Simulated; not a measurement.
## TiC (Fm-3m): free strain along [100] against strain, fitted and tested on a withheld row

The database entry behind the starting cell differs from later determinations by our own check (0.1 to 0.3 % short, probably kX units), so it need not match the best structure at ambient conditions.

System: TiC (Fm-3m), 1 C and 1 Ti in the cell. From the study “TiC (Fm-3m) under uniaxial strain along [001]”.

Method: DFT LDA, scalar-relativistic, plane waves, PAW; PAW set soft_1. Settings shared by all rows: cutoff 420 eV. The PAW files were made for PBE; the program adapts parts of them to the functional of the run, but their partial waves stay those of PBE, an approximation that was not tested in this session. Only the zone centre was solved, so an instability at another wavevector cannot show here.

Stress is positive in compression; energies are extrapolated to zero smearing, and E0 is that at rest; the edges not held and the atoms are relaxed in each cell; all runs use 16×16×16 k points and Methfessel-Paxton smearing of 0.2 eV.

The table, with one value held back:

| strain (%) | free strain along [100] (%) |
| --- | --- |
| -4 | ? |
| -3 | 0.566 |
| -2 | 0.373 |
| -1 | 0.184 |
| 0 | 0.000 |
| 1 | -0.180 |
| 2 | -0.353 |
| 3 | -0.517 |
| 4 | -0.676 |

Q: Fit the rows given and predict the free strain along [100] at strain = -4 %.

**Law.** A free edge answers a strain in proportion at first, so a cubic holds the ratio and its change. In symbols, y = c0 + c1 x + c2 x² + c3 x³, both in %, with free strain along [100] in %.

**Fit.** Least squares on 8 rows gives c0 = -5.2381e-4, c1 = -0.18191, c2 = 0.0027262 and c3 = 1.3889e-4.

| strain (%) | computed | fit | computed − fit |
| --- | --- | --- | --- |
| -3 | 0.566 | 0.5660 | 0.0000 |
| -2 | 0.373 | 0.3731 | -0.0001 |
| -1 | 0.184 | 0.1840 | 0.0000 |
| 0 | 0.000 | -0.0005 | 0.0005 |
| 1 | -0.180 | -0.1796 | -0.0004 |
| 2 | -0.353 | -0.3523 | -0.0007 |
| 3 | -0.517 | -0.5180 | 0.0010 |
| 4 | -0.676 | -0.6757 | -0.0003 |

At zero strain the ratio is −c1 = 0.182, the Poisson ratio for this pair of directions.

**Prediction.** At strain = -4 % the law predicts 0.7618 %. The computed value is 0.762 %, within one unit of its last digit of the prediction. The row lies beyond the fitted rows, so this is an extrapolation. The miss is of the size of the rounding of the printed values.

Wall times in the study that this comes from, which may hold more runs than are used here (LDA, TiC, 2 atoms, cutoff 420 eV), all on 4 threads of AMD EPYC (Zen 3), shared host:

| run | k-mesh | runs | wall time |
| --- | --- | --- | --- |
| cell relaxation | 8×8×8 | 1 | 3 s |
| cell relaxation | 16×16×16 | 10 | 4 to 21 s each |
| DFPT phonons | 16×16×16 | 9 | 15 to 36 s each |

[Hosts, paths, dates, database ids (printed as entryN), source tags and the programs' standing remarks are cut or masked in the printed files.]
